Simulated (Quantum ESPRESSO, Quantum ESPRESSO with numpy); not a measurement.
# KF (Carobbiite): deformation potentials from strained cells, part 2 of 2

Aim: how do the band edges of KF (Carobbiite) move and split under small strains? The cell was relaxed beforehand at this level; its volume lies 4.0 % over that of the starting entry.

Quantum ESPRESSO 7.5; DFT PBE, scalar-relativistic, plane waves, PseudoDojo stringent norm-conserving pseudopotentials.

So far. Step 6 (Ground state of the strained cell: uniform, -1 %): The run ends at a pressure of 0.96 GPa. Step 8 (Ground state of the strained cell: along z, +1 %): The run ends at a pressure of -0.26 GPa.

## Step 10: Ground state of the strained cell: along z, -1 %

The same strain reversed: the difference of the two runs gives the linear term.

The cell differs from the one that the last finished run ended in (a 3.848 → 3.810 Å, b 3.848 → 3.810 Å, α 60.2 → 59.8°, β 60.2 → 59.8°, γ 59.7 → 60.3°).

Contents of scf.in:

```
&control
   calculation = 'scf'
   prefix = 'x'
   outdir = './tmp'
   pseudo_dir = './pseudo'
   tprnfor = .true.
   tstress = .true.
/
&system
   ibrav = 0
   nat = 2
   ntyp = 2
   ecutwfc = 84.0
   occupations = 'fixed'
   nbnd = 10
/
&electrons
   conv_thr = 1.0d-10
   mixing_beta = 0.7
   electron_maxstep = 100
/
ATOMIC_SPECIES
 K      39.0983  K.upf
 F      18.9984  F.upf
CELL_PARAMETERS angstrom
     0.000000000    2.707274737    2.680201990
     2.707274737    0.000000000    2.680201990
     2.707274737    2.707274737    0.000000000
ATOMIC_POSITIONS crystal
 K      0.000000000   0.000000000   0.000000000
 F      0.500000000   0.500000000   0.500000000
K_POINTS automatic
 6 6 6 0 0 0
```

Command:

```sh
> OMP_NUM_THREADS=1 mpirun -n 4 pw.x -nk 4 -in scf.in > scf.out
```

Output:

```text
[banner, memory and clock lines left out]
Program PWSCF v.7.5

     Message from routine setup:
     using ibrav=0 with symmetry is DISCOURAGED, use correct ibrav instead

     G-vector sticks info

     bravais-lattice index     =            0
     lattice parameter (alat)  =       7.1990  a.u.
     unit-cell volume          =     265.1299 (a.u.)^3
     number of atoms/cell      =            2
     number of atomic types    =            2
     number of electrons       =        16.00
[...]
atom    2 type  2   force =     0.00000000   -0.00000000   -0.00000000

     Total force =     0.000000     Total SCF correction =     0.000000

     Computing stress (Cartesian axis) and pressure

          total   stress  (Ry/bohr**3)                   (kbar)     P=        3.26
   0.00001104  -0.00000000  -0.00000000            1.62       -0.00       -0.00
  -0.00000000   0.00001104  -0.00000000           -0.00        1.62       -0.00
   0.00000000  -0.00000000   0.00004440            0.00       -0.00        6.53

     XML data file, charge density, pseudopotentials, collected wavefunctions
[key lines of the parts left out:]
!    total energy              =    -109.64940926 Ry
convergence has been achieved in  10 iterations
```

Elapsed: 8.3 s, on 4 MPI ranks of Arm Neoverse V1, shared host; peak memory 0.39 GiB; 33 s of CPU time.

The run ends at a pressure of 0.33 GPa.

## Step 11: Strained cell: along z, -1 %

Contents of bands.in:

```
&control
  verbosity = 'high'
   calculation = 'bands'
   prefix = 'x'
   outdir = './tmp'
   pseudo_dir = './pseudo'
/
&system
  nbnd = 16
   ibrav = 0
   nat = 2
   ntyp = 2
   ecutwfc = 84.0
   occupations = 'fixed'
/
&electrons
  diago_full_acc = .true.
  diago_thr_init = 1.0d-9
   conv_thr = 1.0d-10
   mixing_beta = 0.7
   electron_maxstep = 100
/
ATOMIC_SPECIES
 K      39.0983  K.upf
 F      18.9984  F.upf
CELL_PARAMETERS angstrom
     0.000000000    2.707274737    2.680201990
     2.707274737    0.000000000    2.680201990
     2.707274737    2.707274737    0.000000000
ATOMIC_POSITIONS crystal
 K      0.000000000   0.000000000   0.000000000
 F      0.500000000   0.500000000   0.500000000
K_POINTS crystal
 2
   0.000000000  0.000000000  0.000000000 1
   0.000000000  0.000000000  0.000000000 1
```

Command:

```sh
> OMP_NUM_THREADS=1 mpirun -n 4 pw.x -nk 4 -in bands.in > bands.out
```

Output:

```text
[banner, memory and clock lines left out]
Program PWSCF v.7.5

     Atomic positions and unit cell read from directory:
     ./tmp/x.save/

     Message from routine setup:
     using ibrav=0 with symmetry is DISCOURAGED, use correct ibrav instead

     Message from routine divide_et_impera:
     suboptimal parallelization: some nodes have no k-points

     G-vector sticks info

     bravais-lattice index     =            0
     lattice parameter (alat)  =       7.1990  a.u.
     unit-cell volume          =     265.1299 (a.u.)^3
     number of atoms/cell      =            2
[...]
Band Structure Calculation
     Davidson diagonalization with overlap

     Computing kpt #:     1  of     1 on this pool

     ethr =  1.00E-09,  avg # of iterations = 35.0

     End of band structure calculation

          k = 0.0000 0.0000 0.0000 (  3479 PWs)   bands (ev):

   -24.8638 -17.2474  -8.1353  -8.1353  -8.1321   1.3313   1.3313   1.3445
     7.3803  11.9263  11.9263  11.9807  13.4874  13.5814  18.0419  25.1063

          k = 0.0000 0.0000 0.0000 (  3479 PWs)   bands (ev):

   -24.8638 -17.2474  -8.1353  -8.1353  -8.1321   1.3313   1.3313   1.3445
     7.3803  11.9263  11.9263  11.9807  13.4874  13.5814  18.0419  25.1063

     XML data file, pseudopotentials, collected wavefunctions
```

It took 1.6 s on 4 MPI ranks; peak memory 0.39 GiB.

From the highest filled level of the list; bands 1 to 8 are filled. Levels at the listed points:

| k1 | k2 | k3 | band 6 (eV) | band 7 (eV) | band 8 (eV) | band 9 (eV) | band 10 (eV) | band 11 (eV) |
| --- | --- | --- | --- | --- | --- | --- | --- | --- |
| 0 | 0 | 0 | -0.0132 | -0.0132 | 0 | 6.036 | 10.58 | 10.58 |
| 0 | 0 | 0 | -0.0132 | -0.0132 | 0 | 6.036 | 10.58 | 10.58 |

## Step 12: Ground state of the strained cell: shear along [111], +1 %

A shear along [111] gives the trigonal potential and C44.

The cell differs from the one that the last finished run ended in (a 3.810 → 3.867 Å, b 3.810 → 3.867 Å, c 3.829 → 3.867 Å, α 59.8 → 58.7°, β 59.8 → 58.7°, γ 60.3 → 58.7°).

Changes to scf.in since step 10:

```diff
@@ -25,5 +25,5 @@
 CELL_PARAMETERS angstrom
-     0.000000000    2.707274737    2.680201990
-     2.707274737    0.000000000    2.680201990
-     2.707274737    2.707274737    0.000000000
+     0.054145495    2.734347484    2.734347484
+     2.734347484    0.054145495    2.734347484
+     2.734347484    2.734347484    0.054145495
 ATOMIC_POSITIONS crystal
```

Command:

```sh
> OMP_NUM_THREADS=1 mpirun -n 4 pw.x -nk 4 -in scf.in > scf.out
```

Output:

```text
[banner, memory and clock lines left out]
Program PWSCF v.7.5

     Message from routine setup:
     using ibrav=0 with symmetry is DISCOURAGED, use correct ibrav instead

     G-vector sticks info

     bravais-lattice index     =            0
     lattice parameter (alat)  =       7.3082  a.u.
     unit-cell volume          =     267.7282 (a.u.)^3
     number of atoms/cell      =            2
     number of atomic types    =            2
     number of electrons       =        16.00
[...]
atom    2 type  2   force =     0.00000000   -0.00000000    0.00000000

     Total force =     0.000000     Total SCF correction =     0.000000

     Computing stress (Cartesian axis) and pressure

          total   stress  (Ry/bohr**3)                   (kbar)     P=        0.13
   0.00000090  -0.00001965  -0.00001965            0.13       -2.89       -2.89
  -0.00001965   0.00000090  -0.00001965           -2.89        0.13       -2.89
  -0.00001965  -0.00001965   0.00000090           -2.89       -2.89        0.13

     XML data file, charge density, pseudopotentials, collected wavefunctions
[key lines of the parts left out:]
!    total energy              =    -109.64931636 Ry
convergence has been achieved in  10 iterations
```

Wall time 8.2 s (4 MPI ranks); peak memory 0.39 GiB; 33 s of CPU time.

The run ends at a pressure of 0.01 GPa.

## Step 13: Strained cell: shear along [111], +1 %

Changes to bands.in since step 11:

```diff
@@ -26,5 +26,5 @@
 CELL_PARAMETERS angstrom
-     0.000000000    2.707274737    2.680201990
-     2.707274737    0.000000000    2.680201990
-     2.707274737    2.707274737    0.000000000
+     0.054145495    2.734347484    2.734347484
+     2.734347484    0.054145495    2.734347484
+     2.734347484    2.734347484    0.054145495
 ATOMIC_POSITIONS crystal
```

Command:

```sh
> OMP_NUM_THREADS=1 mpirun -n 4 pw.x -nk 4 -in bands.in > bands.out
```

Output:

```text
[banner, memory and clock lines left out]
Program PWSCF v.7.5

     Atomic positions and unit cell read from directory:
     ./tmp/x.save/

     Message from routine setup:
     using ibrav=0 with symmetry is DISCOURAGED, use correct ibrav instead

     Message from routine divide_et_impera:
     suboptimal parallelization: some nodes have no k-points

     G-vector sticks info

     bravais-lattice index     =            0
     lattice parameter (alat)  =       7.3082  a.u.
     unit-cell volume          =     267.7282 (a.u.)^3
     number of atoms/cell      =            2
[...]
Band Structure Calculation
     Davidson diagonalization with overlap

     Computing kpt #:     1  of     1 on this pool

     ethr =  1.00E-09,  avg # of iterations = 42.0

     End of band structure calculation

          k = 0.0000 0.0000 0.0000 (  3497 PWs)   bands (ev):

   -24.9614 -17.3057  -8.2439  -8.2341  -8.2341   1.2527   1.2838   1.2838
     7.2645  11.6668  11.9387  11.9387  13.4338  13.4338  17.9110  24.5550

          k = 0.0000 0.0000 0.0000 (  3497 PWs)   bands (ev):

   -24.9614 -17.3057  -8.2439  -8.2341  -8.2341   1.2527   1.2838   1.2838
     7.2645  11.6668  11.9387  11.9387  13.4338  13.4338  17.9110  24.5550

     XML data file, pseudopotentials, collected wavefunctions
```

The job ended after 1.5 s (4 MPI ranks; peak memory 0.39 GiB).

From the highest filled level of the list; bands 1 to 8 are filled. Levels at the listed points:

| k1 | k2 | k3 | band 6 (eV) | band 7 (eV) | band 8 (eV) | band 9 (eV) | band 10 (eV) | band 11 (eV) |
| --- | --- | --- | --- | --- | --- | --- | --- | --- |
| 0 | 0 | 0 | -0.0312 | 0 | 0 | 5.981 | 10.38 | 10.65 |
| 0 | 0 | 0 | -0.0312 | 0 | 0 | 5.981 | 10.38 | 10.65 |

## Step 14: Ground state of the strained cell: shear along [111], -1 %

The opposite sign, so that central differences cancel the even orders.

The cell differs from the one that the last finished run ended in (a 3.867 → 3.791 Å, b 3.867 → 3.791 Å, c 3.867 → 3.791 Å, α 58.7 → 61.3°, β 58.7 → 61.3°, γ 58.7 → 61.3°).

Changes to scf.in since step 12:

```diff
@@ -25,5 +25,5 @@
 CELL_PARAMETERS angstrom
-     0.054145495    2.734347484    2.734347484
-     2.734347484    0.054145495    2.734347484
-     2.734347484    2.734347484    0.054145495
+    -0.054145495    2.680201990    2.680201990
+     2.680201990   -0.054145495    2.680201990
+     2.680201990    2.680201990   -0.054145495
 ATOMIC_POSITIONS crystal
```

Command:

```sh
> OMP_NUM_THREADS=1 mpirun -n 4 pw.x -nk 4 -in scf.in > scf.out
```

Output:

```text
[banner, memory and clock lines left out]
Program PWSCF v.7.5

     Message from routine setup:
     using ibrav=0 with symmetry is DISCOURAGED, use correct ibrav instead

     G-vector sticks info

     bravais-lattice index     =            0
     lattice parameter (alat)  =       7.1635  a.u.
     unit-cell volume          =     267.7271 (a.u.)^3
     number of atoms/cell      =            2
     number of atomic types    =            2
     number of electrons       =        16.00
[...]
atom    2 type  2   force =    -0.00000000   -0.00000000   -0.00000000

     Total force =     0.000000     Total SCF correction =     0.000000

     Computing stress (Cartesian axis) and pressure

          total   stress  (Ry/bohr**3)                   (kbar)     P=        0.13
   0.00000090   0.00001758   0.00001758            0.13        2.59        2.59
   0.00001758   0.00000090   0.00001758            2.59        0.13        2.59
   0.00001758   0.00001758   0.00000090            2.59        2.59        0.13

     XML data file, charge density, pseudopotentials, collected wavefunctions
[key lines of the parts left out:]
!    total energy              =    -109.64932540 Ry
convergence has been achieved in  10 iterations
```

Run time: 8.2 s. Hardware: 4 MPI ranks; peak memory 0.39 GiB.

The run ends at a pressure of 0.01 GPa.

## Step 15: Strained cell: shear along [111], -1 %

Changes to bands.in since step 13:

```diff
@@ -26,5 +26,5 @@
 CELL_PARAMETERS angstrom
-     0.054145495    2.734347484    2.734347484
-     2.734347484    0.054145495    2.734347484
-     2.734347484    2.734347484    0.054145495
+    -0.054145495    2.680201990    2.680201990
+     2.680201990   -0.054145495    2.680201990
+     2.680201990    2.680201990   -0.054145495
 ATOMIC_POSITIONS crystal
```

Command:

```sh
> OMP_NUM_THREADS=1 mpirun -n 4 pw.x -nk 4 -in bands.in > bands.out
```

Output:

```text
[banner, memory and clock lines left out]
Program PWSCF v.7.5

     Atomic positions and unit cell read from directory:
     ./tmp/x.save/

     Message from routine setup:
     using ibrav=0 with symmetry is DISCOURAGED, use correct ibrav instead

     Message from routine divide_et_impera:
     suboptimal parallelization: some nodes have no k-points

     G-vector sticks info

     bravais-lattice index     =            0
     lattice parameter (alat)  =       7.1635  a.u.
     unit-cell volume          =     267.7271 (a.u.)^3
     number of atoms/cell      =            2
[...]
Band Structure Calculation
     Davidson diagonalization with overlap

     Computing kpt #:     1  of     1 on this pool

     ethr =  1.00E-09,  avg # of iterations = 36.0

     End of band structure calculation

          k = 0.0000 0.0000 0.0000 (  3491 PWs)   bands (ev):

   -24.9613 -17.3057  -8.2402  -8.2402  -8.2313   1.2637   1.2637   1.2927
     7.2647  11.7498  11.7498  12.0459  13.4336  13.4336  17.9118  24.7579

          k = 0.0000 0.0000 0.0000 (  3491 PWs)   bands (ev):

   -24.9613 -17.3057  -8.2402  -8.2402  -8.2313   1.2637   1.2637   1.2927
     7.2647  11.7498  11.7498  12.0459  13.4336  13.4336  17.9118  24.7579

     XML data file, pseudopotentials, collected wavefunctions
```

It took 1.5 s on 4 MPI ranks; peak memory 0.39 GiB; 5.7 s of CPU time.

From the highest filled level of the list; bands 1 to 8 are filled. Levels at the listed points:

```csv
k1,k2,k3,band 6 (eV),band 7 (eV),band 8 (eV),band 9 (eV),band 10 (eV),band 11 (eV)
0,0,0,-0.0289,-0.0289,0,5.972,10.46,10.46
0,0,0,-0.0289,-0.0289,0,5.972,10.46,10.46
```

## Step 16: Deformation potentials

Levels of different cells share no zero. Differences between bands need none; single edges are taken against the potential at the nuclei and a deep semicore band.

This step: DFT PBE, scalar-relativistic, plane waves, PseudoDojo stringent norm-conserving pseudopotentials (Quantum ESPRESSO with numpy post-processing).

Numbers from this step:

```
bulk modulus                            : 29.3 GPa
conduction volume potential             : -1.767 eV, from the deepest semicore band
valence volume potential                : 3.283 eV, from the deepest semicore band
C11                                     : 59.4 GPa
C12                                     : 14.2 GPa
C44                                     : 13.7 GPa
shear deformation potential b           : -0.41 eV (Bir-Pikus, valence band at Γ)
shear deformation potential d           : -0.578 eV (Bir-Pikus, valence band at Γ)
effective acoustic potentials           : 1.77, 3.43 eV, electrons and holes, as the scattering model takes them: the volume part, with a shear part where a uniaxial potential or b and d were obtained; below cubic symmetry the r.m.s. over the strain directions that were run, each counted once
volume deformation potential of the gap : -5.05 eV, dE_gap/dlnV
pressure coefficient of the gap         : 172.5 meV/GPa
```

Central differences at +-0.01; hydro per unit volume strain; trig: xy = yz = xz; mean over a degenerate set; potential at the nuclei: smooth potential under a Gaussian of 0.2 Å, mean over atoms; neither reference gives absolute potentials. Deformation, by row:

```csv
strain,band,point,kx (Å⁻¹),ky (Å⁻¹),kz (Å⁻¹),"dE/d(strain), from the electrostatic potential at the nuclei (eV)",the same from the deepest semicore band (eV),lowest branch less the mean (eV),highest branch less the mean (eV)
hydro,conduction,Γ,0,0,0,-3.15,-1.767,-,-
hydro,valence,Γ,0,0,0,1.9,3.283,0,0
zz,conduction,Γ,0,0,0,-3.145,-1.762,-,-
zz,valence,Γ,0,0,0,1.902,3.285,-0.819,0.41
trig,conduction,Γ,0,0,0,-0.006,-0.003,-,-
trig,valence,Γ,0,0,0,0.008,0.011,-2.003,1.002
```

One per cent more volume, by uniform scaling, moves the gap of 5.99 eV by -50 meV.

## Step 17: Outcome

```json
{
 "bulk modulus": "29.3 GPa",
 "conduction volume potential": "-1.767 eV, from the deepest semicore band",
 "valence volume potential": "3.283 eV, from the deepest semicore band",
 "C11": "59.4 GPa",
 "C12": "14.2 GPa",
 "C44": "13.7 GPa",
 "shear deformation potential b": "-0.41 eV (Bir-Pikus, valence band at Γ)",
 "shear deformation potential d": "-0.578 eV (Bir-Pikus, valence band at Γ)",
 "effective acoustic potentials": "1.77, 3.43 eV, electrons and holes, as the scattering model takes them: the volume part, with a shear part where a uniaxial potential or b and d were obtained; below cubic symmetry the r.m.s. over the strain directions that were run, each counted once",
 "volume deformation potential of the gap": "-5.05 eV, dE_gap/dlnV",
 "pressure coefficient of the gap": "172.5 meV/GPa"
}
```

The gap changes by -5.05 eV per unit of uniform volume strain, and by 172 meV per GPa of hydrostatic pressure. Uniform shrinking of the cell opens the gap. Differences between bands need no reference. Shifts of a single edge depend on the reference, and neither one used here is absolute. Without spin–orbit coupling the valence top is threefold; the coupling would split off one band and change the heavy-hole masses.

[Launcher and loader lines and one remark on files are left out of these logs.]

[Logs are printed without paths, hosts, clocks, repeated set-up lines and the standing remarks that a program may print on its own settings, such as how far it seeks lower states.]

[Hosts, paths, dates, database ids (printed as entryN), source tags and the programs' standing remarks are cut or masked in the printed files.]
